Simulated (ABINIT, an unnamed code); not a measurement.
Planning a run of ABINIT 10.8.3.22 (patched build) on LaAlH6 (R-3m). The input:

```
acell 3*1.0 Angstrom
rprim 
  3.258000458606 1.881007441796 2.097130288200
  -3.258000458606 1.881007441796 2.097130288200
  -0.000000000000 -3.762014883593 2.097130288200
ntypat 3
znucl 57 13 1
natom 8
typat 1 2 3 3 3 3 3 3
xred 
  0.500000000000 0.500000000000 0.500000000000
  0.000000000000 0.000000000000 0.000000000000
  0.939950120000 0.291822870000 0.291822870000
  0.291822870000 0.939950120000 0.291822870000
  0.291822870000 0.291822870000 0.939950120000
  0.060049880000 0.708177130000 0.708177130000
  0.708177130000 0.060049880000 0.708177130000
  0.708177130000 0.708177130000 0.060049880000
pp_dirpath "pseudos"
pseudos "La.upf, Al.upf, H.upf"
ecut 50
ngkpt 6 6 6
nshiftk 1
shiftk 0 0 0
kptopt 1
chksymbreak 0
nband 18
occopt 1
tolvrs 1e-10
nstep 60
prtwf 0
optforces 0
optstress 0
indata_prefix "in"
outdata_prefix "out"
tmpdata_prefix "tmp"
```

```sh
abinit run.abi > log
```

Question: How long will it take on 1 MPI rank of Arm Neoverse V1, shared host, and how much memory?

It took 7.2 min; on shared hardware allow 3.6 min to 14 min. Peak host memory was 0.18 GiB.

[Paths, hosts, dates, memory and timing lines, banners, echoed tables and standing remarks are left out of the program output.]

[Logs are printed without paths, hosts, clocks, repeated set-up lines and the standing remarks that a program may print on its own settings, such as how far it seeks lower states.]

[Runs of the session that timed out or met a known fault of the program may be left out.]

[Hosts, paths, dates, database ids (printed as entryN), source tags and the programs' standing remarks are cut or masked in the printed files.]

[G0W0 gaps are taken among the corrected bands and points alone; a level outside them can change the order at an edge.]

[Where the unnamed code stands beside ABINIT at settings called matched, ABINIT's density can come from a denser mesh and the files from another edition; pairs whose starting gaps differed by over 0.03 eV were left out, so agreement reads better than it is.]
